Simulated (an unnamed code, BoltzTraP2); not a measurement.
# AgBr: band edges, effective masses and transport

How do electrons and holes move in AgBr? Find the band edges, their curvature and the transport coefficients against doping.

Method: DFT LDA, scalar-relativistic, plane waves, PAW, in the unnamed code.

The database entry behind the starting cell differs from later determinations by our own check (about 0.6 % short of the room-temperature cell), so it need not match the best structure at ambient conditions.

## 1. Starting point

The structure is cubic, space group Fm-3m (No. 225). Conventional cell: a = 5.740 Å, b = 5.740 Å, c = 5.740 Å, α = 90.00°, β = 90.00°, γ = 90.00°. Nearest to Ag lie 6 Br at 2.87 Å. Nearest to Br lie 6 Ag at 2.87 Å. Farther neighbours and most contacts between anions are not listed.

## 2. A first look on a coarse mesh

A cheap first run: it tells metal from semiconductor and sets the mesh and the occupations of what follows.

Contents of input.yaml:

```yaml
crystal:
  lattice:
    - [0.0, 2.87015, 2.87015]
    - [2.87015, 0.0, 2.87015]
    - [2.87015, 2.87015, 0.0]
  atoms:
    - { symbol: Ag, position: [0.0, 0.0, 0.0] }
    - { symbol: Br, position: [0.5, 0.5, 0.5] }
kpoints:
  mp_grid: { grid: [6, 6, 6] }
hamiltonian:
  xc: lda
scf:
  occupations: { method: gaussian, width: 0.1 }
output:
  forces: true
  stress: true
  eigenvalues: true
```

On the command line:

```
dft run input.yaml --threads 2 --pin off --max-ram 5120MiB --backend cpu --events-out ev --progress --plain --runs-dir out
```

Numbers of over 12 decimals in the logs are rounded to 6 here.

Output:

```text
Engine: dft, aarch64-unknown-linux-gnu
Pseudopotentials: kind: paw
Pseudopotential: Ag, paw, valence charge 19, recommended cutoff 420 eV (normal), Ag.paw
Pseudopotential: Br, paw, valence charge 7, recommended cutoff 420 eV (normal), Br.paw
Functional definition: SPW92
  exchange = slater_x
  correlation = pw_c
Crystal: 2 atoms, lattice volume = 47.287 Å³
Basis set: ecut = 420 eV, 941 PW (Γ)
Bands: 17, of which v1, the nominal top of the filled ones, is band 13 counted from 1 (12 counted from 0)
Symmetry: 48 space group operations
Space group: Fm-3m (ITA 225), of the structure as read, at distance tolerance 3.6e-5 Å
k-points: 16 of 216
Non-local potential: Ag, projectors of the file, l = 0: 3, l = 1: 2, l = 2: 2, l = 3: 1
Non-local potential: Br, projectors of the file, l = 0: 2, l = 1: 2, l = 2: 2
PAW form: soft (Blöchl's): semilocal exchange-correlation on the pseudo side does not see the compensation charge
PAW frozen core: Ag, regenerated for the run's functional, and the local potential with it (the file was generated under x = pbe(κ = 0.804, μ = 0.219515), c = pbe(β = 0.066725))
PAW frozen core: Br, regenerated for the run's functional, and the local potential with it (the file was generated under x = pbe(κ = 0.804, μ = 0.219515), c = pbe(β = 0.066725))
PAW one-centre angular grid: Ag, 590 points (default); XC on 64 Gauss nodes
PAW one-centre angular grid: Br, 110 points (default); XC on 64 Gauss nodes
Initial density: superposition of atomic densities (neutral atoms: chi_scale 0, normalization atom), corrected by the library's trained network
Initial wavefunctions: pseudopotential atomic-orbital guess
Functional: x = slater, c = lda
SCF iter   1: F=—  HF=-10152.424437 eV  |F-HF|=—  |Δ(HF+E_count)|=         —  Δρ=9.30e-3  dr2=3.38e-2  ethr=1.77e-3  ⟨swp⟩=5.7  Hψ=1270  notcnv=0
preconditioner: auto → none  [insulator: Δε(μ)=0.277 eV  Ē_g=10.376 eV  σ=0.100 eV  W_gap=0.92  n_scr=14 (ndim 8)  ℏωp=22.9 eV  f_vac=0.022  D(μ)=0.04/eV (n_scr^D=0)  ε∞_Penn≈5.9]
SCF iter   2: F=—  HF=-10152.417894 eV  |F-HF|=—  |Δ(HF+E_count)|=   6.54e-3  Δρ=4.55e-3  dr2=6.64e-3  ethr=1.30e-4  ⟨swp⟩=2.8  Hψ=613  notcnv=0
SCF iter   3: F=—  HF=-10152.415963 eV  |F-HF|=—  |Δ(HF+E_count)|=   1.93e-3  Δρ=1.83e-3  dr2=7.05e-4  ethr=2.55e-5  ⟨swp⟩=2.5  Hψ=447  notcnv=0
SCF iter   4: F=—  HF=-10152.415809 eV  |F-HF|=—  |Δ(HF+E_count)|=   1.54e-4  Δρ=4.73e-4  dr2=6.26e-5  ethr=2.71e-6  ⟨swp⟩=2.1  Hψ=418  notcnv=0
SCF iter   5: F=—  HF=-10152.415773 eV  |F-HF|=—  |Δ(HF+E_count)|=   3.60e-5  Δρ=3.53e-5  dr2=2.78e-7  ethr=2.41e-7  ⟨swp⟩=1.3  Hψ=286  notcnv=0
SCF iter   6: F=-10152.415773 eV  HF=-10152.415773 eV  |F-HF|=2.16e-9  |Δ(HF+E_count)|=   1.72e-8  Δρ=5.10e-6  dr2=5.59e-9  ethr=3.85e-10  ⟨swp⟩=6.9  Hψ=1382  notcnv=0
SCF 1 converged in 6 iterations: F = -10152.415773 eV  dr2 = 5.59e-9
  greatest PAW one-centre occupation: 1.002 electrons in one spin orbital (limit 2), on the Ag atom at site 0 (counted from 0), in its partial waves of l = 0
SCF converged after 6 iterations
Free energy (F): -10152.415773 eV
Harris-Foulkes:  -10152.415773 eV  (|F-HF|=2.16e-9)
Internal energy: -10152.415731 eV  (E = F + TS)
E sigma→0 (E₀):  -10152.415752 eV
Entropy (-TS):   -0.000042 eV (-0.021 meV/atom)
Fermi energy:    8.093545 eV
--- Per-component energies (eV) ---
  E_band       = -370.455106
  E_kinetic    = 661.238077
  E_local      = -3329.593437  (includes V_loc(G=0)·N_el)
  E_nonlocal   = 161.741896
  E_hartree    = 1451.482118
  E_xc         = -442.545476
  E_vxc        = -336.474501  (∫ρ·V_xc dr)
  E_paw        = -5934.351978  (= ΣΔE_a)
  E_vpaw       = -430.336013  (= ΣTr[D̂ρ^β])
  E_aug_tail   = 0.000264  (compensation charges beyond the density's cutoff)
  E_ewald      = -2721.318514
  E_core_change = 0.931319  (= ΣΔE_core)
  E_smearing   = -0.000042  (= −TS)
  E_closure    = 0.000000  (closes the sum)
  Σ components = -10152.415773   (vs F -10152.415773, Δ=0.00e0)
--- Forces (eV/Å), atoms counted from 1 ---
  atom   1  Ag    -0.00000000     0.00000000    -0.00000000
  atom   2  Br     0.00000000     0.00000000     0.00000000
  max |Σ_I F_I| component: 1.91e-30 eV/Å
--- Stress (GPa, compression-positive) ---
       -4.191672       0.000000      -0.000000
        0.000000      -4.191672       0.000000
        0.000000      -0.000000      -4.191672
  P = ⅓ Tr σ = -4.1917 GPa (-41.917 kbar)
--- Band table (eV; the first three rows and the last of 16) ---
  k-point 0: bands = [... 9 lower, 5.0255, 5.9479, 5.9479, 5.9479, 8.2563, 17.7307, 17.7307, 17.7307]
  k-point 1: bands = [... 9 lower, 5.1012, 5.4945, 6.6403, 6.6403, 9.6261, 15.7601, 16.8759, 16.8759]
  k-point 2: bands = [... 9 lower, 5.2590, 5.5836, 7.5030, 7.5030, 11.1455, 14.3303, 15.1686, 15.1686]
  k-point 15: bands = [... 9 lower, 5.4491, 5.4624, 5.5326, 6.1851, 10.6864, 14.9986, 15.8650, 15.9595]
```

It took 0.43 s on 2 threads of Arm Neoverse V2, shared host; peak memory 0.23 GiB; 0.76 s of CPU time.

Numbers from this step:

```yaml
free_energy: -10152.4158 eV
pressure: -4.192 GPa
energy_per_atom: -5076.2079 eV
volume_per_atom: 23.64 Å³
vbm_k: 0, 0, -0.5
cbm_k: 0, 0, 0
gap_on_the_ground_state_mesh: 0.3761 eV
direct_gap_on_the_ground_state_mesh: 2.308 eV
```

The cell starts stretched (-4.2 GPa), and the mesh shows a gap of 0.38 eV.

## 3. Relaxing the structure

Gaps and masses hang on the geometry, which is therefore relaxed at this level first.

input.yaml, the sections that differ from step 2:

```yaml
kpoints:
  mp_grid: { grid: [10, 10, 10] }
scf:
  occupations: { method: gaussian, width: 0.02 }
relax:
  adjacent_minimum: "off"
  f_tol: 0.005
  max_steps: 80
  cell: { stress_tol: 0.05 }
# crystal, hamiltonian, output: as in step 2
```

Output:

```text
[...]
Crystal: 2 atoms, lattice volume = 47.287 Å³
Basis set: ecut = 420 eV, 941 PW (Γ)
Bands: 17, of which v1, the nominal top of the filled ones, is band 13 counted from 1 (12 counted from 0)
Symmetry: 48 space group operations
[...]
k-points: 47 of 1000
[...]
SCF iter   1: F=—  HF=-10152.426348 eV  |F-HF|=—  |Δ(HF+E_count)|=         —  Δρ=9.33e-3  dr2=3.40e-2  ethr=1.77e-3  ⟨swp⟩=5.1  Hψ=3951  notcnv=0
[...]
SCF iter   6: F=-10152.417604 eV  HF=-10152.417604 eV  |F-HF|=2.76e-9  |Δ(HF+E_count)|=   2.92e-8  Δρ=5.38e-6  dr2=6.56e-9  ethr=3.85e-10  ⟨swp⟩=6.4  Hψ=3910  notcnv=0
SCF 1 converged in 6 iterations: F = -10152.417604 eV  dr2 = 6.56e-9
[...]
relax step   1: F+E_penalty+E_count = -10152.41760351 eV  Δ(F+E_penalty+E_count) = +0.000e0 eV  max|allowed force component| = 2.919e-29 eV/Å  Δτ_max = 0.0000 Å  P = -4.216 GPa  Ω = 47.287 Å³  (6 SCF iters, dr2 threshold 1.00e-7 eV, accepted)
Crystal: 2 atoms, lattice volume = 42.188 Å³
Basis set: ecut = 420 eV, 869 PW (Γ)
[...]
iter 1 solved again at ethr=4.37e-6 eV; its pass at ethr=3.10e-3 eV (dr2=1.14e-3 eV) is discarded
[...]
SCF iter   5: F=-10152.464044 eV  HF=-10152.464044 eV  |F-HF|=2.02e-8  |Δ(HF+E_count)|=   5.64e-7  Δρ=1.85e-5  dr2=5.81e-8  ethr=7.69e-10  ⟨swp⟩=4.6  Hψ=4022  notcnv=0
SCF 2 converged in 5 iterations: F = -10152.464044 eV  dr2 = 5.81e-8
relax step   2: F+E_penalty+E_count = -10152.46404368 eV  Δ(F+E_penalty+E_count) = -4.644e-2 eV  max|allowed force component| = 5.982e-30 eV/Å  Δτ_max = 0.0000 Å  P = +2.140 GPa  Ω = 42.188 Å³  energy of the carried Pulay correction = +9.561e-4 eV  (5 SCF iters, dr2 threshold 2.00e-7 eV, accepted)
Crystal: 2 atoms, lattice volume = 43.777 Å³
[...]
SCF iter   4: F=-10152.472056 eV  HF=-10152.472056 eV  |F-HF|=1.73e-8  |Δ(HF+E_count)|=   2.84e-6  Δρ=1.54e-5  dr2=3.89e-8  ethr=7.69e-10  ⟨swp⟩=5.1  Hψ=4423  notcnv=0
SCF 3 converged in 4 iterations: F = -10152.472056 eV  dr2 = 3.89e-8
relax step   3: F+E_penalty+E_count = -10152.47205602 eV  Δ(F+E_penalty+E_count) = -8.012e-3 eV  max|allowed force component| = 1.989e-30 eV/Å  Δτ_max = 0.0000 Å  P = -0.366 GPa  Ω = 43.777 Å³  energy of the carried Pulay correction = +6.466e-4 eV  (4 SCF iters, dr2 threshold 2.00e-7 eV, accepted)
[...]
relax step   4: F+E_penalty+E_count = -10152.47239494 eV  Δ(F+E_penalty+E_count) = -3.389e-4 eV  max|allowed force component| = 1.676e-30 eV/Å  Δτ_max = 0.0000 Å  P = -0.025 GPa  Ω = 43.538 Å³  energy of the carried Pulay correction = +6.926e-4 eV  (3 SCF iters, dr2 threshold 2.00e-7 eV, accepted)
[...]
SCF iter   6: F=-10152.471622 eV  HF=-10152.471622 eV  |F-HF|=0.00e0  |Δ(HF+E_count)|=  1.64e-11  Δρ=6.50e-8  dr2=5.72e-13  ethr=1.00e-12  ⟨swp⟩=6.0  Hψ=3622  notcnv=0
SCF 5 converged in 6 iterations: F = -10152.471622 eV  dr2 = 5.72e-13
relax step   5: F+E_penalty+E_count = -10152.47162163 eV  Δ(F+E_penalty+E_count) = +7.733e-4 eV  max|allowed force component| = 2.005e-30 eV/Å  Δτ_max = 0.0000 Å  P = -0.019 GPa  Ω = 43.538 Å³  stress off target by 1.92e-2 GPa  SCF on the basis re-selected at this cell (its energy is not comparable with the rows above)  (6 SCF iters)
basis re-selected at this cell: Δ(F+E_penalty+E_count) = +7.733e-4 eV, ΔP = +0.005 GPa vs the last step (what re-selecting the basis moved, of the pressure what is left beyond the Pulay correction that the steps carried, after the strain that the cell walked since its last selection, with what the two solves' SCF thresholds leave and, on support functions, any second-order correction that the steps lacked; it is no measure of the basis error at this ecutwfc). The dense FFT grid was sized anew with the basis: this SCF ran on 27×27×27 points, the steps before it on 30×30×30, so part of this shift can come from that change (see relax.cell in the input reference). [rest of the remark cut]
SCF converged after 6 iterations
Free energy (F): -10152.471622 eV
[...]
Internal energy: -10152.471622 eV  (E = F + TS)
E sigma→0 (E₀):  -10152.471622 eV
Fermi energy:    9.531379 eV
[...]
--- Stress (GPa, compression-positive) ---
       -0.019202       0.000000       0.000000
        0.000000      -0.019202       0.000000
        0.000000      -0.000000      -0.019202
  P = ⅓ Tr σ = -0.0192 GPa (-0.192 kbar)
--- Band table (eV; the first three rows and the last of 47) ---
  k-point 0: bands = [... 9 lower, 6.0941, 7.0974, 7.0974, 7.0974, 9.7215, 19.1786, 19.1786, 19.1786]
  k-point 1: bands = [... 9 lower, 6.1270, 6.7655, 7.4745, 7.4745, 10.3870, 18.0438, 18.9735, 18.9735]
  k-point 2: bands = [... 9 lower, 6.2203, 6.6346, 8.1142, 8.1142, 11.5668, 16.7723, 17.9724, 17.9724]
  k-point 46: bands = [... 9 lower, 6.6456, 6.6474, 6.7071, 7.4434, 12.6594, 16.5401, 16.7968, 17.2711]
--- Relaxed structure (4 steps of the walk, 4 accepted, 1 SCFs on fresh bases) ---
  F+E_penalty+E_count = -10152.47162163 eV   max|allowed force component| = 2.005e-30 eV/Å   (the final SCF, on the basis selected at the relaxed cell)
  cell:  # Å, volume = 43.5375 Å³
    - [0, 2.792187, 2.792187]
    - [2.792187, 0, 2.792187]
    - [2.792187, 2.792187, 0]
  atoms:
    - { symbol: Ag, position: [0, 0, 0] }
    - { symbol: Br, position: [0.5, 0.5, 0.5] }
```

It took 4.3 s on 2 threads; peak memory 0.29 GiB; 8.3 s of CPU time.

Step by step:

| step | energy less that of the first step (eV) | largest force component (eV/Å) | pressure (GPa) | volume (Å³) |
| --- | --- | --- | --- | --- |
| 1 | 0.0000 | 0.0000 | -4.22 | 47.29 |
| 2 | -0.0464 | 0.0000 | 2.14 | 42.19 |
| 3 | -0.0545 | 0.0000 | -0.37 | 43.78 |
| 4 | -0.0548 | 0.0000 | -0.02 | 43.54 |
| 5* | -0.0540 | 0.0000 | -0.02 | 43.54 |

Relaxation steps marked * repeat the geometry before them on a plane-wave basis chosen anew for their cell, so energy and pressure can jump there.

Forces are held to the 48 operations that the run works with; a distortion that breaks them can't arise in this run.

| conventional cell, symmetrised | before | after | change |
| --- | --- | --- | --- |
| a (Å) | 5.740 | 5.584 | -2.7 % |
| b (Å) | 5.740 | 5.584 | -2.7 % |
| c (Å) | 5.740 | 5.584 | -2.7 % |
| volume (Å³/atom) | 23.64 | 21.77 | -7.9 % |

Final coordinates:

```xyz
2
Lattice="0.0000 2.7922 2.7922 2.7922 0.0000 2.7922 2.7922 2.7922 0.0000" Properties=species:S:1:pos:R:3 pbc="T T T"
Ag    0.0000    0.0000    0.0000
Br    2.7922    2.7922    2.7922
```

This step gave:

* free energy: -10152.4716 eV
* pressure: -0.01920 GPa
* energy per atom: -5076.2358 eV
* volume per atom: 21.77 Å³
* gap on the ground-state mesh: 0.3823 eV
* direct gap on the ground-state mesh: 2.624 eV

The relaxation ends with a pressure of -0.02 GPa.

## 4. Tighter thresholds

The runs that follow take small differences, which need a base closer to rest than an ordinary relaxation gives.

input.yaml, the sections that differ from step 3:

```yaml
crystal:
  lattice:
    - [0.0, 2.7921872034, 2.7921872034]
    - [2.7921872034, 0.0, 2.7921872034]
    - [2.7921872034, 2.7921872034, 0.0]
  atoms:
    - { symbol: Ag, position: [0.0, 0.0, 0.0] }
    - { symbol: Br, position: [0.5, 0.5, 0.5] }
scf:
  occupations: { method: fixed }
relax:
  adjacent_minimum: "off"
  f_tol: 0.001
  max_steps: 60
  cell: { stress_tol: 0.01 }
# kpoints, hamiltonian, output: as in step 3
```

Output:

```text
[...]
Crystal: 2 atoms, lattice volume = 43.538 Å³
Basis set: ecut = 420 eV, 869 PW (Γ)
Bands: 17, of which v1, the nominal top of the filled ones, is band 13 counted from 1 (12 counted from 0)
Symmetry: 48 space group operations
[...]
k-points: 47 of 1000
[...]
k-point 46: bands = [... 9 lower, 6.6502, 6.6517, 6.7116, 7.4479, 12.6653, 16.5455, 16.8028, 17.2771]
--- Relaxed structure (3 steps of the walk, 3 accepted, 1 SCFs on fresh bases) ---
[...]
cell:  # Å, volume = 43.5242 Å³
    - [0, 2.791904, 2.791904]
    - [2.791904, 0, 2.791904]
    - [2.791904, 2.791904, 0]
  atoms:
    - { symbol: Ag, position: [0, 0, 0] }
    - { symbol: Br, position: [0.5, 0.5, 0.5] }
[key lines of the parts left out:]
SCF converged after 5 iterations
Free energy (F): -10152.471621 eV
Fermi energy:    9.344759 eV
P = ⅓ Tr σ = 0.0001 GPa (0.001 kbar)
```

It took 3.1 s on 2 threads; peak memory 0.3 GiB.

Little changed from the start: no atom moved by 0.005 Å and no cell edge by 0.1 %.

Numbers from this step:

```yaml
pressure: 1.18e-4 GPa
volume_per_atom: 21.76 Å³
gap_on_the_ground_state_mesh: 0.3824 eV
direct_gap_on_the_ground_state_mesh: 2.625 eV
```

## 5. Band mesh and path

A mesh of 20×20×20 points at fixed density shows where the extrema lie and feeds the interpolation.

Contents of input.yaml:

```yaml
crystal:
  lattice:
    - [0.0, 2.7919036265, 2.7919036265]
    - [2.7919036265, 0.0, 2.7919036265]
    - [2.7919036265, 2.7919036265, 0.0]
  atoms:
    - { symbol: Ag, position: [0.0, 0.0, 0.0] }
    - { symbol: Br, position: [0.5, 0.5, 0.5] }
kpoints:
  mp_grid: { grid: [10, 10, 10] }
  band_path:
    path:
      - [[0.0, 0.0, 0.0], [0.5, 0.0, 0.5], [0.625, 0.25, 0.625]]
      - [[0.375, 0.375, 0.75], [0.0, 0.0, 0.0], [0.5, 0.5, 0.5], [0.5, 0.25, 0.75], [0.5, 0.0, 0.5]]
    npoints: 8
hamiltonian:
  xc: lda
scf:
  occupations: { method: gaussian, width: 0.01 }
  n_extra_bands: 8
output:
  eigenvalues: true
  boltztrap: { nscf_kmesh: [20, 20, 20] }
checkpoint:
  read: start.run
  write: ck
  compress: false
  write_wavefunctions: false
  write_every: 100000
```

Output:

```text
[...]
Crystal: 2 atoms, lattice volume = 43.524 Å³
Basis set: ecut = 420 eV, 869 PW (Γ)
Bands: 21, of which v1, the nominal top of the filled ones, is band 13 counted from 1 (12 counted from 0)
Symmetry: 48 space group operations
[...]
k-points: 47 of 1000
[...]
SCF iter   2: F=-10152.471621 eV  HF=-10152.471621 eV  |F-HF|=1.82e-12  |Δ(HF+E_count)|=   8.62e-9  Δρ=1.59e-7  dr2=6.74e-12  ethr=1.00e-12  ⟨swp⟩=6.4  Hψ=3818  notcnv=0
SCF 1 converged in 2 iterations: F = -10152.471621 eV  dr2 = 6.74e-12
[...]
NSCF: frozen V_eff on 50 k-points
[...]
SCF converged after 2 iterations
Free energy (F): -10152.471621 eV
[...]
Internal energy: -10152.471621 eV  (E = F + TS)
E sigma→0 (E₀):  -10152.471621 eV
Fermi energy:    9.536244 eV
[...]
--- Band table (eV; the first three rows and the last of 47) ---
  k-point 0: bands = [... 9 lower, 6.0981, 7.1018, 7.1018, 7.1018, 9.7272, 19.1842, 19.1842, 19.1842, ... 4 higher]
  k-point 1: bands = [... 9 lower, 6.1311, 6.7700, 7.4792, 7.4792, 10.3929, 18.0491, 18.9792, 18.9792, ... 4 higher]
  k-point 2: bands = [... 9 lower, 6.2245, 6.6390, 8.1191, 8.1191, 11.5728, 16.7777, 17.9781, 17.9781, ... 4 higher]
  k-point 46: bands = [... 9 lower, 6.6502, 6.6517, 6.7116, 7.4479, 12.6653, 16.5455, 16.8028, 17.2771, ... 4 higher]
```

The job ended after 3.9 s (2 threads; peak memory 0.29 GiB; 7.5 s of CPU time).

Electronic bands along the path, in eV, zero at the Fermi level of the run; v1 is the highest filled band, c1 the lowest empty one:

| point | v4 | v3 | v2 | v1 | c1 | c2 |
| --- | --- | --- | --- | --- | --- | --- |
| Γ | -3.44 | -2.43 | -2.43 | -2.43 | 0.19 | 9.65 |
| halfway | -3.34 | -2.34 | -2.34 | -2.12 | 3.05 | 6.29 |
| X | -3.24 | -2.92 | -2.92 | -2.76 | 0.97 | 6.61 |
| halfway | -2.94 | -2.87 | -2.62 | -2.53 | 1.44 | 6.62 |
| U | -2.99 | -2.73 | -2.52 | -1.63 | 2.49 | 6.47 |
| jump to K | -2.99 | -2.73 | -2.52 | -1.63 | 2.49 | 6.47 |
| halfway | -3.14 | -2.58 | -2.25 | -0.45 | 3.56 | 6.09 |
| Γ | -3.44 | -2.43 | -2.43 | -2.43 | 0.19 | 9.65 |
| halfway | -3.25 | -2.87 | -1.10 | -1.10 | 2.56 | 6.79 |
| L | -3.05 | -2.66 | -0.19 | -0.19 | 3.07 | 6.23 |
| halfway | -3.04 | -2.73 | -1.60 | -0.95 | 4.21 | 4.74 |
| W | -2.88 | -2.83 | -2.83 | -2.05 | 3.54 | 6.75 |
| halfway | -2.92 | -2.90 | -2.87 | -2.29 | 1.96 | 6.72 |
| X | -3.24 | -2.92 | -2.92 | -2.76 | 0.97 | 6.61 |

The electronic bands as a text plot (rows in eV, shown from -6.3 to 4.6 only):

```
    4.4 |                     ++                     ++
    4.0 |                   ++                       + +
    3.5 |                  +    +                   +   ++++
    3.0 |     ++                             +++++++        +
    2.6 |    +  ++        +      ++         +
    2.1 |                +                                   +
    1.7 |  ++     +     +          ++      +                  +
    1.2 |          ++ ++                 ++                    ++
    0.8 | +          +               +
    0.3 |+                            +++
   -0.1 |                     **                ****
   -0.6 |                   **  *            ***    **
   -1.0 |                  *     **         *        **
   -1.5 |                 *        **      *          ***
   -2.0 |    *****       *           *   **            * ****
   -2.4 |************  ******************               *    ***
   -2.9 |         ************** ****    ************************
   -3.3 |***************************************     ***      ***
   -3.8 | *************          *****  ***                    **
   -4.2 |  **          ***    ***  **      *                 ***
   -4.7 |               ***********         ****     *********
   -5.1 |    ***   ********                 *   ******  *********
   -5.6 |       ***        ******            **       **
   -6.0 |                                      *******
         Γ           X  U|K            Γ         L        W     X
```

On this path the gap is indirect, 0.38 eV, with the valence top at L and the conduction bottom at Γ. The least direct gap is 2.62 eV.

(Continued in part 2 of 3.)

[Launcher and loader lines and one remark on files are left out of these logs.]

[Logs are printed without paths, hosts, clocks, repeated set-up lines and the standing remarks that a program may print on its own settings, such as how far it seeks lower states.]

[Hosts, paths, dates, database ids (printed as entryN), source tags and the programs' standing remarks are cut or masked in the printed files.]
